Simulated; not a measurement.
# Collinear magnetic orders of CeB2Rh3, part 2 of 3

Aim: find out whether CeB2Rh3 carries moments, and which collinear order costs least.

Plane-wave spin-polarised DFT; first run at PBE with U = 6 eV on Ce f; each input names its own settings.

So far, largest site moment (μB): step 2 (start 1: ferro +) 1.04.

The database entry behind the starting cell differs from later determinations by our own check (a about 0.4 % long), so it need not match the best structure at ambient conditions.

In doubt: a part-filled 4f shell, where there is one, can sit in one of many states, so energies may not be the lowest and differences between runs may mislead.

**3. Order 2, typed as antiferro q=(0,1/2,1/2) +−**

Level of this step: PBE with U = 6 eV on Ce f; plane-wave spin-polarised DFT, collinear, default PAW files, self-consistent single point.

Wavevectors q are in fractions of the reciprocal vectors of the first cell as typed.

Opposed moments come next.

To compare like with like, the orbital state of the lowest run so far is carried over.

The cell is doubled to 12 atoms to hold this order.

Input file input.yaml:

```yaml
crystal:
  lattice:
    - [5.499, 0.0, 0.0]
    - [-5.499, 9.5245473908, 0.0]
    - [-2.7495, 4.7622736954, 3.085]
  atoms:
    - { symbol: Ce, position: [0.0, 0.0, 0.0], spin: 1.0 }
    - { symbol: Ce, position: [0.0, 0.5, 0.0], spin: -1.0 }
    - { symbol: B, position: [0.3333333333, 0.3333333334, 0.0] }
    - { symbol: B, position: [0.3333333333, 0.8333333333, 0.0] }
    - { symbol: B, position: [0.6666666667, 0.1666666666, 0.0] }
    - { symbol: B, position: [0.6666666667, 0.6666666666, 0.0] }
    - { symbol: Rh, position: [0.5, 0.75, 0.5] }
    - { symbol: Rh, position: [0.5, 0.25, 0.5] }
    - { symbol: Rh, position: [0.5, 0.0, 0.5] }
    - { symbol: Rh, position: [0.5, 0.5, 0.5] }
    - { symbol: Rh, position: [0.0, 0.0, 0.5] }
    - { symbol: Rh, position: [0.0, 0.5, 0.5] }
magnetization:
  spin_polarized: true
kpoints:
  mp_grid: { grid: [8, 8, 16] }
hamiltonian:
  xc: pbe
  hubbard:
    occupation_matrices:
      a0_more:
        matrix:
          - [0.6933, 0.0, 0.0, 0.0, 0.0, -0.4412, 0.0]
          - [0.0, 0.0077, 0.0, -0.0003, 0.0, 0.0, 0.0]
          - [0.0, 0.0, 0.0077, 0.0, 0.0003, 0.0, 0.0]
          - [0.0, -0.0003, 0.0, 0.012, 0.0, 0.0, 0.0]
          - [0.0, 0.0, 0.0003, 0.0, 0.012, 0.0, 0.0]
          - [-0.4412, 0.0, 0.0, 0.0, 0.0, 0.2973, 0.0]
          - [0.0, 0.0, 0.0, 0.0, 0.0, 0.0, 0.006]
      a0_less:
        matrix:
          - [0.0059, 0.0, 0.0, 0.0, 0.0, 0.0006, 0.0]
          - [0.0, 0.0068, 0.0, 0.0, 0.0, 0.0, 0.0]
          - [0.0, 0.0, 0.0068, 0.0, 0.0, 0.0, 0.0]
          - [0.0, 0.0, 0.0, 0.0104, 0.0, 0.0, 0.0]
          - [0.0, 0.0, 0.0, 0.0, 0.0104, 0.0, 0.0]
          - [0.0006, 0.0, 0.0, 0.0, 0.0, 0.0105, 0.0]
          - [0.0, 0.0, 0.0, 0.0, 0.0, 0.0, 0.0057]
    sites:
      - { site: 0, l: f, u_eff: 6.0, starting_ns: [{ spin: up, occupation_matrix: a0_more }, { spin: down, occupation_matrix: a0_less }] }
      - { site: 1, l: f, u_eff: 6.0, starting_ns: [{ spin: up, occupation_matrix: a0_less }, { spin: down, occupation_matrix: a0_more }] }
scf:
  occupations: { method: fermi_dirac, width: 0.05 }
  lower_state_search: "off"
checkpoint:
  write: ground.run
  compress: false
  write_wavefunctions: false
  write_every: 100000
```

Command:

```console
$ dft run input.yaml --threads 4 --pin off --max-ram 8192MiB --backend cpu --events-out ev --progress --plain --runs-dir out
```

Numbers of over 12 decimals in the logs are rounded to 6 here.

The program printed:

```text
Warning: crystal.symmetry: narrowed to the stabiliser of the occupation matrices — unitary ops 8 → 4, anti-unitary 8 → 4; lowered by the specified shells (site 0, l: f), (site 1, l: f); largest admitted image defect 2.2e-16, smallest excluded 8.8e-1 — at a splitting's scale: the group the occupation matrices' own texture admits
Ce: projections on atomic orbitals take those of the free atom [Kr 4d10] 4f1 5s2 5p6 5d1 6s2, of charge +0.00 (hamiltonian.pseudopotentials.projection_atoms); the dataset's partial waves leave at most 1.4e-5 of an orbital's norm unspanned inside its sphere
B: projections on atomic orbitals take those of the free atom [He] 2s2 2p1, of charge +0.00 (hamiltonian.pseudopotentials.projection_atoms); the dataset's partial waves leave at most 3.0e-9 of an orbital's norm unspanned inside its sphere
Rh: projections on atomic orbitals take those of the free atom [Ar 3d10] 4s2 4p6 4d8 5s1, of charge +0.00 (hamiltonian.pseudopotentials.projection_atoms); the dataset's partial waves leave at most 8.9e-6 of an orbital's norm unspanned inside its sphere
band count auto-derived: 88, from the close of a first SCF at 84 (N_el = 138.0; filled up to band 69; 84 by the electrons, moments and atoms)
Engine: dft, aarch64-unknown-linux-gnu
Pseudopotentials: kind: paw
Pseudopotential: Ce, paw, valence charge 12, recommended cutoff 420 eV (normal), Ce.paw
Pseudopotential: B, paw, valence charge 3, recommended cutoff 420 eV (normal), B.paw
Pseudopotential: Rh, paw, valence charge 17, recommended cutoff 420 eV (normal), Rh.paw
Functional definition: PBE
  parameter kappa = 0.804
  parameter beta = 0.066725
  exchange = pbe_x(kappa = kappa, mu = beta*pi^2/3)
  correlation = pbe_c(beta = beta)
Crystal: 12 atoms, lattice volume = 161.578 Å³
Basis set: ecut = 420 eV, 3161 PW (Γ)
Bands: 84, of which v1, the nominal top of the filled ones, is band 69 counted from 1 (68 counted from 0)
Symmetry: 4 space group operations
k-points: 298 of 1024
Non-local potential: Ce, projectors of the file, l = 0: 3, l = 1: 2, l = 2: 2, l = 3: 3
Non-local potential: B, projectors of the file, l = 0: 2, l = 1: 2, l = 2: 1
Non-local potential: Rh, projectors of the file, l = 0: 3, l = 1: 2, l = 2: 2, l = 3: 1
PAW form: soft (Blöchl's): semilocal exchange-correlation on the pseudo side does not see the compensation charge
PAW one-centre angular grid: Ce, 590 points (default); XC on 64 Gauss nodes
PAW one-centre angular grid: B, 110 points (default); XC on 64 Gauss nodes
PAW one-centre angular grid: Rh, 590 points (default); XC on 64 Gauss nodes
Initial density: superposition of atomic densities (chi_scale 0.1, normalization cell, long waves kept (reshape's long-wave potential 0.00 eV rms))
Starting moments: Σ|m| = 2 μB on 2 of 12 sites
Initial wavefunctions: pseudopotential atomic-orbital guess
Functional: x = pbe(κ = 0.804, μ = 0.219515), c = pbe(β = 0.066725)
[...]
SCF iter   2: F=—  HF=-52200.438208 eV  |F-HF|=—  |Δ(HF+E_count)|=    1.45e1  Δρ=4.90e-2 (↑4.90e-2 ↓4.90e-2)  dr2=1.29e1  dr2_m=4.43e-3  M=-0.005 μB ∫|m|=1.881 μB  β_m=0.30  ethr=3.10e-3  ⟨swp⟩=4.1  Hψ=111016  notcnv=0  defer=3388
SCF iter   3: F=—  HF=-52198.147610 eV  |F-HF|=—  |Δ(HF+E_count)|=    2.29e0  Δρ=2.12e-2 (↑2.10e-2 ↓2.12e-2)  dr2=1.13e0  dr2_m=1.16e-2  M=0.000 μB ∫|m|=1.969 μB  β_m=1.00  ethr=3.10e-3  ⟨swp⟩=3.5  Hψ=94638  notcnv=0  defer=3414
SCF iter   4: F=—  HF=-52198.190022 eV  |F-HF|=—  |Δ(HF+E_count)|=   4.24e-2  Δρ=8.71e-3 (↑8.70e-3 ↓8.71e-3)  dr2=2.73e-1  dr2_m=9.12e-3  M=0.002 μB ∫|m|=2.069 μB  β_m=1.00  ethr=8.21e-4  ⟨swp⟩=4.0  Hψ=104024  notcnv=0  defer=3637
SCF iter   5: F=—  HF=-52198.222120 eV  |F-HF|=—  |Δ(HF+E_count)|=   3.21e-2  Δρ=3.60e-3 (↑3.60e-3 ↓3.57e-3)  dr2=4.74e-2  dr2_m=1.10e-3  M=0.001 μB ∫|m|=2.083 μB  β_m=1.00  ethr=1.98e-4  ⟨swp⟩=4.3  Hψ=96669  notcnv=0  defer=3731
SCF iter   6: F=—  HF=-52198.250471 eV  |F-HF|=—  |Δ(HF+E_count)|=   2.84e-2  Δρ=1.29e-3 (↑1.29e-3 ↓1.29e-3)  dr2=5.36e-3  dr2_m=1.13e-4  M=0.001 μB ∫|m|=2.085 μB  β_m=0.30  ethr=3.44e-5  ⟨swp⟩=2.9  Hψ=96499  notcnv=0  defer=3733
Mixer restart at iter 6: flushing history
spin-set hold released at iteration 6 (site moments contracting): the magnetisation degrees of freedom join the quasi-Newton model from the next iteration; the mixer history was flushed
SCF iter   7: F=—  HF=-52198.263601 eV  |F-HF|=—  |Δ(HF+E_count)|=   1.31e-2  Δρ=9.85e-4 (↑9.85e-4 ↓9.78e-4)  dr2=3.11e-3  dr2_m=5.23e-5  M=0.001 μB ∫|m|=2.086 μB  β_m=0.65  ethr=3.89e-6  ⟨swp⟩=2.1  Hψ=69659  notcnv=0  defer=3728
SCF iter   8: F=—  HF=-52198.276734 eV  |F-HF|=—  |Δ(HF+E_count)|=   1.31e-2  Δρ=1.49e-4 (↑1.49e-4 ↓1.47e-4)  dr2=1.14e-4  dr2_m=2.61e-6  M=0.001 μB ∫|m|=2.087 μB  β_m=0.69  ethr=2.25e-6  ⟨swp⟩=2.9  Hψ=88964  notcnv=0  defer=3728
SCF iter   9: F=—  HF=-52198.276784 eV  |F-HF|=—  |Δ(HF+E_count)|=   4.98e-5  Δρ=1.01e-4 (↑1.01e-4 ↓1.00e-4)  dr2=7.17e-5  dr2_m=1.50e-6  M=0.001 μB ∫|m|=2.087 μB  β_m=0.84  ethr=8.25e-8  ⟨swp⟩=2.7  Hψ=92171  notcnv=0  defer=3727
SCF iter  10: F=—  HF=-52198.276515 eV  |F-HF|=—  |Δ(HF+E_count)|=   2.69e-4  Δρ=8.35e-5 (↑8.35e-5 ↓8.31e-5)  dr2=5.56e-5  dr2_m=1.09e-6  M=0.000 μB ∫|m|=2.087 μB  β_m=0.92  ethr=5.19e-8  ⟨swp⟩=2.5  Hψ=77151  notcnv=0  defer=3727
SCF iter  11: F=—  HF=-52198.276551 eV  |F-HF|=—  |Δ(HF+E_count)|=   3.60e-5  Δρ=8.58e-5 (↑8.58e-5 ↓8.56e-5)  dr2=6.05e-5  dr2_m=8.80e-7  M=0.000 μB ∫|m|=2.088 μB  β_m=0.93  ethr=4.03e-8  ⟨swp⟩=3.0  Hψ=79882  notcnv=0  defer=3727
SCF iter  12: F=—  HF=-52198.276575 eV  |F-HF|=—  |Δ(HF+E_count)|=   2.40e-5  Δρ=3.69e-5 (↑3.69e-5 ↓3.65e-5)  dr2=6.09e-6  dr2_m=5.36e-7  M=0.000 μB ∫|m|=2.088 μB  β_m=0.96  ethr=4.03e-8  ⟨swp⟩=3.0  Hψ=79260  notcnv=0  defer=3727
SCF iter  13: F=—  HF=-52198.276605 eV  |F-HF|=—  |Δ(HF+E_count)|=   3.07e-5  Δρ=2.10e-5 (↑2.10e-5 ↓2.09e-5)  dr2=2.21e-6  dr2_m=2.57e-7  M=0.000 μB ∫|m|=2.088 μB  β_m=0.94  ethr=4.42e-9  ⟨swp⟩=3.9  Hψ=99480  notcnv=0  defer=3727
SCF iter  14: F=—  HF=-52198.276632 eV  |F-HF|=—  |Δ(HF+E_count)|=   2.65e-5  Δρ=1.17e-5 (↑1.17e-5 ↓1.14e-5)  dr2=7.77e-7  dr2_m=2.90e-8  M=-0.000 μB ∫|m|=2.089 μB  β_m=0.99  ethr=1.60e-9  ⟨swp⟩=4.3  Hψ=112435  notcnv=0  defer=3727
SCF iter  15: F=—  HF=-52198.276635 eV  |F-HF|=—  |Δ(HF+E_count)|=   3.24e-6  Δρ=1.45e-5 (↑1.45e-5 ↓1.45e-5)  dr2=2.02e-6  dr2_m=1.17e-9  M=-0.000 μB ∫|m|=2.089 μB  β_m=0.76  ethr=5.63e-10  ⟨swp⟩=4.1  Hψ=108892  notcnv=0  defer=3727
```

Run time: 5.6 min. Hardware: 4 threads of Arm Neoverse V1, shared host; peak memory 6.1 GiB.

Residual by cycle:

cycle, log10 residual and a bar from the least value:
```
        1        2.0 ##############################
        2        1.1 ###########################
        4       -0.6 ####################
        5       -1.3 ##################
        6       -2.3 ##############
        7       -2.5 #############
        9       -4.1 #######
       10       -4.3 #######
       11       -4.2 #######
       12       -5.2 ###
       14       -6.1 
       15       -5.7 ##
```

The run was cut off at its time limit.

After 15 cycles the residual stands at 2.0e-6.

**4. Run 3 (antiferro q=(0,0,1/2) +−)**

The density is converged from the given moments; the state reached depends on that start.

The shells start from the occupation matrices of the lowest run so far, in the hope that the orders share one orbital state.

The cell is doubled to 12 atoms to hold this order.

input.yaml, the sections that differ from step 3:

```yaml
crystal:
  lattice:
    - [5.499, 0.0, 0.0]
    - [-2.7495, 4.7622736954, 0.0]
    - [0.0, 0.0, 6.17]
  atoms:
    - { symbol: Ce, position: [0.0, 0.0, 0.0], spin: 1.0 }
    - { symbol: Ce, position: [0.0, 0.0, 0.5], spin: -1.0 }
    - { symbol: B, position: [0.3333333333, 0.6666666667, 0.0] }
    - { symbol: B, position: [0.3333333333, 0.6666666667, 0.5] }
    - { symbol: B, position: [0.6666666667, 0.3333333333, 0.0] }
    - { symbol: B, position: [0.6666666667, 0.3333333333, 0.5] }
    - { symbol: Rh, position: [0.5, 0.0, 0.25] }
    - { symbol: Rh, position: [0.5, 0.0, 0.75] }
    - { symbol: Rh, position: [0.5, 0.5, 0.25] }
    - { symbol: Rh, position: [0.5, 0.5, 0.75] }
    - { symbol: Rh, position: [0.0, 0.5, 0.25] }
    - { symbol: Rh, position: [0.0, 0.5, 0.75] }
kpoints:
  mp_grid: { grid: [8, 8, 6] }
# magnetization, hamiltonian, scf, checkpoint: as in step 3
```

The program printed:

```text
[...]
Crystal: 12 atoms, lattice volume = 161.578 Å³
Basis set: ecut = 420 eV, 3123 PW (Γ)
Bands: 84, of which v1, the nominal top of the filled ones, is band 69 counted from 1 (68 counted from 0)
Symmetry: 12 space group operations
k-points: 50 of 384
[...]
Starting moments: Σ|m| = 2 μB on 2 of 12 sites
[...]
k-point 1 ↑: bands = [... 65 lower, 17.7128, 17.7128, 18.6046, 18.7447, 18.7447, 18.8421, 18.8421, 19.0739, ... 15 higher]
  k-point 2 ↑: bands = [... 65 lower, 18.2325, 18.2325, 18.7633, 19.0815, 19.1024, 19.1357, 19.1357, 19.4790, ... 15 higher]
  k-point 49 ↓: bands = [... 65 lower, 17.1813, 17.5745, 17.6364, 18.7698, 18.7869, 19.0234, 19.0470, 20.2609, ... 15 higher]
Occupation matrices written to <dir>
[key lines of the parts left out:]
SCF converged after 16 iterations (14 of them on 84 bands)
Magnetization: -0.0000 μB (69.0000 up, 69.0000 down)
Free energy (F): -52198.288349 eV
Fermi energy:    18.707906 eV
```

It took 73 s on 4 threads; peak memory 1.6 GiB.

Site moment by atom:

```
atom  site moment (μB)
 Ce1             0.965
 Ce2            -0.965
  B3            -0.001
  B4             0.001
  B5            -0.001
  B6             0.001
 Rh7             0.000
 Rh8             0.000
 Rh9             0.000
Rh10             0.000
Rh11             0.000
Rh12             0.000
```

The run ends antiferromagnetic, with moments up to 0.965 μB, 2.33 meV an atom above the first run in free energy.

**5. Order 4, typed as antiferro q=(0,1/2,0) +−**

A self-consistent run from these starting moments shows which magnetic state they lead to.

The shells start from the occupation matrices of the lowest run so far, in the hope that the orders share one orbital state.

This order needs a doubled cell of 12 atoms.

This run holds the same structure in another cell (b 5.499 → 10.998 Å, c 6.170 → 3.085 Å).

input.yaml, the sections that differ from step 4:

```yaml
crystal:
  lattice:
    - [5.499, 0.0, 0.0]
    - [-5.499, 9.5245473908, 0.0]
    - [0.0, 0.0, 3.085]
  atoms:
    - { symbol: Ce, position: [0.0, 0.0, 0.0], spin: 1.0 }
    - { symbol: Ce, position: [0.0, 0.5, 0.0], spin: -1.0 }
    - { symbol: B, position: [0.3333333333, 0.3333333334, 0.0] }
    - { symbol: B, position: [0.3333333333, 0.8333333333, 0.0] }
    - { symbol: B, position: [0.6666666667, 0.1666666666, 0.0] }
    - { symbol: B, position: [0.6666666667, 0.6666666666, 0.0] }
    - { symbol: Rh, position: [0.5, 0.0, 0.5] }
    - { symbol: Rh, position: [0.5, 0.5, 0.5] }
    - { symbol: Rh, position: [0.5, 0.25, 0.5] }
    - { symbol: Rh, position: [0.5, 0.75, 0.5] }
    - { symbol: Rh, position: [0.0, 0.25, 0.5] }
    - { symbol: Rh, position: [0.0, 0.75, 0.5] }
kpoints:
  mp_grid: { grid: [8, 4, 12] }
# magnetization, hamiltonian, scf, checkpoint: as in step 4
```

The program printed:

```text
[...]
Crystal: 12 atoms, lattice volume = 161.578 Å³
Basis set: ecut = 420 eV, 3127 PW (Γ)
Bands: 84, of which v1, the nominal top of the filled ones, is band 69 counted from 1 (68 counted from 0)
Symmetry: 4 space group operations
k-points: 126 of 384
[...]
Starting moments: Σ|m| = 2 μB on 2 of 12 sites
[...]
k-point 1 ↑: bands = [... 65 lower, 17.4612, 17.6452, 18.7433, 18.7434, 18.8988, 19.0727, 19.5816, 19.9882, ... 15 higher]
  k-point 2 ↑: bands = [... 65 lower, 17.4707, 18.0987, 19.0803, 19.1352, 19.1352, 19.4647, 20.0441, 20.2660, ... 15 higher]
  k-point 125 ↓: bands = [... 65 lower, 18.1540, 18.1545, 18.3068, 18.3180, 18.4260, 18.4379, 18.6683, 18.7352, ... 15 higher]
Occupation matrices written to <dir>
[key lines of the parts left out:]
SCF converged after 18 iterations (16 of them on 84 bands)
Magnetization: -0.0000 μB (69.0000 up, 69.0000 down)
Free energy (F): -52198.316415 eV
Fermi energy:    18.704864 eV
```

Elapsed: 3.2 min, on 4 threads; peak memory 3 GiB.

The run ends antiferromagnetic, with moments up to 1.03 μB.

**6. Start 5: ferro +**

The same order again, its shells started from the orbital state of the lowest run.

Input file input.yaml:

```yaml
crystal:
  lattice:
    - [5.499, 0.0, 0.0]
    - [-2.7495, 4.7622736954, 0.0]
    - [0.0, 0.0, 3.085]
  atoms:
    - { symbol: Ce, position: [0.0, 0.0, 0.0], spin: 1.0 }
    - { symbol: B, position: [0.3333333333, 0.6666666667, 0.0] }
    - { symbol: B, position: [0.6666666667, 0.3333333333, 0.0] }
    - { symbol: Rh, position: [0.5, 0.0, 0.5] }
    - { symbol: Rh, position: [0.5, 0.5, 0.5] }
    - { symbol: Rh, position: [0.0, 0.5, 0.5] }
magnetization:
  spin_polarized: true
kpoints:
  mp_grid: { grid: [8, 8, 12] }
hamiltonian:
  xc: pbe
  hubbard:
    occupation_matrices:
      a0_more:
        matrix:
          - [0.6935, -0.0003, 0.0, -0.0002, 0.0, -0.4412, 0.0]
          - [-0.0003, 0.0076, 0.0, -0.0003, 0.0, 0.0002, 0.0]
          - [0.0, 0.0, 0.0076, 0.0, 0.0003, 0.0, 0.0]
          - [-0.0002, -0.0003, 0.0, 0.0119, 0.0, 0.0002, 0.0]
          - [0.0, 0.0, 0.0003, 0.0, 0.0119, 0.0, 0.0]
          - [-0.4412, 0.0002, 0.0, 0.0002, 0.0, 0.2972, 0.0]
          - [0.0, 0.0, 0.0, 0.0, 0.0, 0.0, 0.006]
      a0_less:
        matrix:
          - [0.0058, 0.0, 0.0, 0.0, 0.0, 0.0005, 0.0]
          - [0.0, 0.0068, 0.0, 0.0, 0.0, 0.0, 0.0]
          - [0.0, 0.0, 0.0069, 0.0, 0.0, 0.0, 0.0]
          - [0.0, 0.0, 0.0, 0.0105, 0.0, 0.0, 0.0]
          - [0.0, 0.0, 0.0, 0.0, 0.0105, 0.0, 0.0]
          - [0.0005, 0.0, 0.0, 0.0, 0.0, 0.0104, 0.0]
          - [0.0, 0.0, 0.0, 0.0, 0.0, 0.0, 0.0057]
    sites:
      - { site: 0, l: f, u_eff: 6.0, starting_ns: [{ spin: up, occupation_matrix: a0_more }, { spin: down, occupation_matrix: a0_less }] }
scf:
  occupations: { method: fermi_dirac, width: 0.05 }
  lower_state_search: "off"
checkpoint:
  write: ground.run
  compress: false
  write_wavefunctions: false
  write_every: 100000
```

The program printed:

```text
[...]
Crystal: 6 atoms, lattice volume = 80.789 Å³
Basis set: ecut = 420 eV, 1565 PW (Γ)
Bands: 42, of which v1, the nominal top of the filled ones, is band 35 counted from 1 (34 counted from 0)
Symmetry: 4 space group operations
k-points: 222 of 768
[...]
Starting moments: Σ|m| = 1 μB on 1 of 6 sites
[...]
k-point 1 ↑: bands = [... 31 lower, 17.2907, 17.6577, 18.7272, 18.7272, 19.0793, 19.1795, 19.9944, 20.5579, ... 6 higher]
  k-point 2 ↑: bands = [... 31 lower, 17.0501, 17.4977, 19.0869, 19.1017, 19.1017, 19.4597, 20.3687, 20.3687, ... 6 higher]
  k-point 221 ↓: bands = [... 31 lower, 17.0694, 17.1621, 17.5554, 19.3240, 20.2435, 20.3267, 21.1879, 22.2208, ... 6 higher]
Occupation matrices written to <dir>
[key lines of the parts left out:]
SCF converged after 17 iterations (15 of them on 42 bands)
Magnetization: 1.0841 μB (35.0421 up, 33.9579 down)
Free energy (F): -26099.158128 eV
Fermi energy:    18.706123 eV
```

Run time: 64 s. Hardware: 4 threads; peak memory 1.5 GiB.

The run ends ferromagnetic, with moments up to 1.04 μB.

It ends on the same state as the earlier run of this order.

(Part 2 of 3 ends here.)

[Logs and program files are shortened in this print: banners, set-up blocks, solver, clock and traceback lines can be left out without a mark of their own.]

[Logs are printed without paths, hosts, clocks, repeated set-up lines and the standing remarks that a program may print on its own settings, such as how far it seeks lower states.]

[Hosts, paths, dates, database ids (printed as entryN), source tags and the programs' standing remarks are cut or masked in the printed files.]

[Where a cell is said to come from a database of computed structures, the database is the Materials Project.]
